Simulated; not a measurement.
# G0W0 on several functionals: GaSb (F-43m), part 2 of 2

Aim: G0W0 for GaSb (F-43m) on several starting functionals, at one mesh, band count and screening cutoff.

G0W0 on several functionals, plane waves, PAW. Known limits of the many-body steps: not at the basis limit; mesh may overstate the screening; screening runs away on this mesh; no spin-orbit coupling; coarse k mesh.

So far. Step 2 (G0W0 on r2SCAN): The gap on the mesh goes from 0.47 eV to 0.94 eV, a correction of +0.47 eV. Between the two edge states, bare exchange in place of the xc potential would open the gap by 5.47 eV, and correlation takes back 5.00 eV. Step 3 (G0W0 on HSE06): Against the run with 4×4×4 mesh, 129 empty bands, screening to 100 eV, PAW set soft_1 files on r2SCAN, the gap moves by +0.18 eV, while the start moved by +0.41 eV.

The database entry behind the starting cell differs from later determinations by our own check (about 0.4 % long), so it need not match the best structure at ambient conditions.

In doubt: masses and optical values from hybrid runs of this build are listed as unsure (steps 3, 4, 5), which bears on the screening that GW takes from such a start.

## Step 4: G0W0 on PBE0

This step: G0W0 on PBE0, plane waves, PAW; PAW set soft_1.

Input file input.yaml:

```yaml
crystal:
  lattice:
    - [0.0, 3.059, 3.059]
    - [3.059, 0.0, 3.059]
    - [3.059, 3.059, 0.0]
  atoms:
    - { symbol: Ga, position: [0.0, 0.0, 0.0] }
    - { symbol: Sb, position: [0.25, 0.25, 0.25] }
kpoints:
  mp_grid: { grid: [4, 4, 4] }
hamiltonian:
  xc: pbe0
  pseudopotentials: { kind: paw, paw: { folder: soft_1 } }
scf:
  occupations: { method: fixed }
gw:
  n_empty_bands: 129
  ecut_chi: 100
  qp_bands: [v2, c2]
  qp_kpoints: band_edges
  screening: { model: contour_deformation }
```

Command:

```console
$ dft run input.yaml --threads 3 --pin off --max-ram 92160MiB --backend cuda --events-out ev --progress --plain --runs-dir out --devices 1 --max-vram 13GiB
```

Numbers of over 12 decimals in the logs are rounded to 6 here.

The log of the run:

```text
GPUs: using 1 of 1 available (devices: 1).
[...]
GPU FFT provider: cuFFT
GPU libraries: cuBLAS 13.8.2, cuFFT 12.4.0, cuSOLVER 12.3.4
Crystal: 2 atoms, lattice volume = 57.249 Å³
Basis set: ecut = 420 eV, 1139 PW (Γ)
Bands: 18, of which v1, the nominal top of the filled ones, is band 14 counted from 1 (13 counted from 0)
Symmetry: 24 space group operations
[...]
k-points: 8 of 64 (time reversal used)
[...]
1    15      9.3110    -9.0559    -3.7022   -12.4907  0.8020     9.0445     9.0436  root
     1    16     12.2087    -7.3517    -4.0533   -11.0047  0.7841    11.8109    11.8084  root
[...]
6    13      4.3158   -14.5465     1.6541   -13.0578  0.7757     4.4808     4.4813  root
     6    14      4.3158   -14.5465     1.6541   -13.0578  0.7757     4.4808     4.4813  root
     6    15      9.2808    -7.2175    -3.4976   -10.3126  0.8059     8.8803     8.8783  root
     6    16      9.6002    -6.1092    -3.5996    -9.2198  0.8091     9.1142     9.1112  root
[key lines of the parts left out:]
Free energy (F): -10271.825566 eV
Fermi energy:    7.159903 eV
```

Run time: 27 s. Hardware: 1 × NVIDIA H100 80GB HBM3 (shared by 6 runs) with 3 threads of AMD EPYC 7R13 (Zen 3), shared host; peak memory 1.2 GiB; 21 s of CPU time.

Numbers from this step:

```
bands summed                                 : 143
RPA ε∞ on this mesh (eigenvalues)            : 23.85, 23.85, 23.85
plane waves in the screening matrix          : 137
G0W0 gap on the mesh                         : 1.279 eV
k of the valence top                         : 0, 0, 0
k of the conduction bottom                   : 0, 0, 0
starting gap on the mesh                     : 1.521 eV
least direct G0W0 gap on the computed points : 1.279 eV
```

Against the run with 4×4×4 mesh, 129 empty bands, screening to 100 eV, PAW set soft_1 files on HSE06, the gap moves by +0.16 eV, while the start moved by +0.64 eV.

## Step 5: G0W0 on Hartree-Fock

This step: G0W0 on Hartree-Fock, plane waves, PAW; PAW set soft_1.

input.yaml: that of step 4 with these lines changed.

```diff
@@ -11,3 +11,3 @@
 hamiltonian:
-  xc: pbe0
+  xc: hf
   pseudopotentials: { kind: paw, paw: { folder: soft_1 } }
```

The log of the run:

```text
GPUs: using 1 of 1 available (devices: 1).
[...]
GPU FFT provider: cuFFT
GPU libraries: cuBLAS 13.8.2, cuFFT 12.4.0, cuSOLVER 12.3.4
Crystal: 2 atoms, lattice volume = 57.249 Å³
Basis set: ecut = 420 eV, 1139 PW (Γ)
Bands: 18, of which v1, the nominal top of the filled ones, is band 14 counted from 1 (13 counted from 0)
Symmetry: 24 space group operations
[...]
k-points: 8 of 64 (time reversal used)
[...]
1    15     13.0312    -8.1806    -3.0377    -8.2476  0.8729    10.0928    10.0605  root
     1    16     15.8905    -6.7285    -3.1211    -6.7714  0.8666    12.8535    12.8124  root
[...]
6    13      2.7320   -14.6291     1.3029   -14.5855  0.8602     3.9838     3.9913  root
     6    14      2.7320   -14.6291     1.3029   -14.5855  0.8602     3.9838     3.9913  root
     6    15     12.4968    -6.4936    -2.8187    -6.5508  0.8765     9.7629     9.7352  root
     6    16     12.7589    -5.4651    -2.8815    -5.5161  0.8779     9.9587     9.9284  root
[key lines of the parts left out:]
Free energy (F): -10169.156789 eV
Fermi energy:    6.199994 eV
```

The job ended after 26 s (1 × NVIDIA H100 80GB HBM3 (shared by 6 runs) with 3 threads; peak memory 1.2 GiB).

This step gave:

```yaml
bands_summed: 143
rpa_eps_infinity_on_this_mesh_eigenvalues: 4.803, 4.803, 4.803
plane_waves_in_the_screening_matrix: 137
g0w0_gap_on_the_mesh: 2.611 eV
k_of_the_valence_top: 0, 0, 0
k_of_the_conduction_bottom: 0, 0, -0.5
starting_gap_on_the_mesh: 6.267 eV
least_direct_g0w0_gap_on_the_computed_points: 2.805 eV
```

Against the run with 4×4×4 mesh, 129 empty bands, screening to 100 eV, PAW set soft_1 files on PBE0, the gap moves by +1.33 eV, while the start moved by +4.75 eV.

## Step 6: The starts together

All on the 4×4×4 mesh with 129 empty bands and screening to 100 eV. Times are wall times on 1 × NVIDIA H100 80GB HBM3 (shared by 6 runs) with 3 threads of AMD EPYC 7R13 (Zen 3), shared host, good to a factor of about two.

```csv
start,starting gap (eV),shift (eV),G0W0 gap (eV),RPA ε∞ (harmonic mean),"Z (valence, conduction)",time
r2SCAN,0.47,+0.47,0.94,154.44,"0.77, 0.77",15 s
HSE06,0.88,+0.23,1.12,42.17,"0.78, 0.78",25 s
PBE0,1.52,−0.24,1.28,23.85,"0.80, 0.80",27 s
Hartree-Fock,6.27,−3.66,2.61,4.80,"0.87, 0.87",26 s
```

How the two edges are built up, in eV (the quasiparticle level is the starting level plus Σx plus Σc less Vxc):

```csv
run,edge,start,Σx,Σc,Vxc,Z,QP
r2SCAN,valence top,7.66,-15.66,1.02,-14.41,0.77,7.43
r2SCAN,conduction bottom,8.13,-11.65,-3.98,-15.87,0.77,8.37
HSE06,valence top,7.49,-15.53,0.98,-14.43,0.78,7.36
HSE06,conduction bottom,8.37,-11.42,-3.93,-15.46,0.78,8.48
PBE0,valence top,7.16,-15.55,0.92,-14.75,0.80,7.29
PBE0,conduction bottom,8.68,-11.40,-3.86,-15.15,0.80,8.57
Hartree-Fock,valence top,6.20,-15.48,0.86,-15.39,0.87,6.96
Hartree-Fock,conduction bottom,12.47,-8.21,-2.96,-8.29,0.87,9.58
```

For a hybrid start, Vxc holds its share of exact exchange.

## Step 7: Results

```yaml
g0w0_r2scan: 0.94 eV (start 0.47 eV)
g0w0_hse06: 1.12 eV (start 0.88 eV)
g0w0_pbe0: 1.28 eV (start 1.52 eV)
g0w0_hartree_fock: 2.61 eV (start 6.27 eV)
known_limits: not at the basis limit; mesh may overstate the screening; screening runs away on this mesh; no spin-orbit coupling; coarse k mesh
```

What this shows: The starting gaps span 5.80 eV and the G0W0 gaps 1.67 eV. Between r2SCAN and Hartree-Fock, 1.67 eV of the 5.80 eV survives, 29 %. On PBE0 and Hartree-Fock the correction is negative: that start lies above its own G0W0 value. The smallest correction, +0.23 eV, is on HSE06, the start nearest to reproducing itself, though another is as near within the errors. Bands and cutoff are finite, so the gap is not at the basis limit. The miss can reach some tenths of an eV and take either sign; the mesh is an error of its own. The 4×4×4 mesh is coarse for this cell (its supercell is 17 Å along the shortest edge). The RPA ε∞ on it, from the r2SCAN start, is 154.44; such meshes misread the long-range screening, most where the gap is narrow. The program warns that the mesh is coarse for exact exchange, which bears on the hybrid start's gap. For the HSE06 start: The RPA ε∞ on this mesh reaches over 25; with a narrow direct gap a coarse mesh can overstate it, and the correction is then too small. For the r2SCAN start: On this mesh the RPA ε∞ passes 90, more than nearly any semiconductor shows; a coarse mesh does this where one point with a narrow direct gap carries much weight. The screening is then too strong, and the G0W0 gap should not be taken as the material's. The many-body steps are scalar-relativistic: spin-orbit coupling is not in them.

[Paths, hosts, dates, memory and timing lines, banners, echoed tables and standing remarks are left out of the program output.]

[Logs are printed without paths, hosts, clocks, repeated set-up lines and the standing remarks that a program may print on its own settings, such as how far it seeks lower states.]

[Runs of the session that timed out or met a known fault of the program may be left out.]

[Cells called generated may have been cut or substituted from an entry of the Crystallography Open Database or the Materials Project.]

[Hosts, paths, dates, database ids (printed as entryN), source tags and the programs' standing remarks are cut or masked in the printed files.]
